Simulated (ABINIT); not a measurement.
Ta2O5 (P2/m), treated twice.

The structure is monoclinic, space group P2/m (No. 10). Conventional cell: a = 3.841 Å, b = 3.863 Å, c = 6.778 Å, α = 90.00°, β = 105.57°, γ = 90.00°. Nearest to Ta lie 6 O at 1.90 to 2.21 Å. Nearest to O lie 2 Ta at 1.93 Å. Nearest to O lie 3 Ta at 1.98 to 2.21 Å. Nearest to O lie 2 Ta at 1.90 Å. Farther neighbours and most contacts between anions are not listed.

```xyz
7
Lattice="3.8414 0.0000 0.0000 0.0000 3.8627 0.0000 -1.8189 0.0000 6.5290" Properties=species:S:1:pos:R:3 pbc="T T T"
Ta    1.0558    0.0000    5.1665
Ta    0.9667    0.0000    1.3625
O     1.0914    1.9314    5.2123
O     0.9311    1.9314    1.3167
O    -0.8547    0.0000    5.6843
O     2.8771    0.0000    0.8447
O     1.0112    0.0000    3.2645
```

The cell and positions are those that the Materials Project relaxed with its own functionals (PBE, PBE+U or r2SCAN), kept fixed. Spin-orbit coupling is left out unless a run names it.

The first (ABINIT, G0W0 on PBEsol, norm-conserving files, 4×4×2 mesh, 64 bands, screening to 37.6 eV, Godby-Needs plasmon pole) moved the gap on the mesh from 2.19 eV to 4.37 eV.

Question: What gap does the second give (ABINIT, G0W0 on PBEsol, norm-conserving files, 4×4×2 mesh, 85 bands, screening to 50.9 eV, Godby-Needs plasmon pole)?

4.01 eV, that is −0.36 eV from the first. More bands and a higher cutoff deepen the correlation part, unequally for the two edges.

The 4×4×2 mesh is coarse for this cell, which bears on the long-range parts of exchange and screening.

The many-body steps are scalar-relativistic: spin-orbit coupling is not in them.

Wall times in the study that this comes from, which may hold more runs than are used here (ABINIT, PBEsol, Ta2O5, 7 atoms, cutoff 36 Ha), all on 4 MPI ranks of Arm Neoverse V2, shared host:

| run | k-mesh | bands | screening cutoff | frequencies | wall time |
| --- | --- | --- | --- | --- | --- |
| SCF | 6×6×4 | – | – | – | 3.2 min |
| states at fixed density | 4×4×2 | 347 | – | – | 9.9 min |
| screening | 4×4×2 | 64 | 1.4 Ha | plasmon pole | 59 s |
| G0W0 self-energy | 4×4×2 | 64 | 1.4 Ha | plasmon pole | 11 s |
| screening | 4×4×2 | 85 | 1.9 Ha | plasmon pole | 1.8 min |
| G0W0 self-energy | 4×4×2 | 85 | 1.9 Ha | plasmon pole | 14 s |

Each time is that of one step. Some steps read the files of earlier runs, which need not all be listed here.

[Paths, hosts, dates, memory and timing lines, banners, echoed tables and standing remarks are left out of the program output.]

[Logs are printed without paths, hosts, clocks, repeated set-up lines and the standing remarks that a program may print on its own settings, such as how far it seeks lower states.]

[Runs of the session that timed out or met a known fault of the program may be left out.]

[Hosts, paths, dates, database ids (printed as entryN), source tags and the programs' standing remarks are cut or masked in the printed files.]

[G0W0 gaps are taken among the corrected bands and points alone; a level outside them can change the order at an edge.]

[Where the unnamed code stands beside ABINIT at settings called matched, ABINIT's density can come from a denser mesh and the files from another edition; pairs whose starting gaps differed by over 0.03 eV were left out, so agreement reads better than it is.]
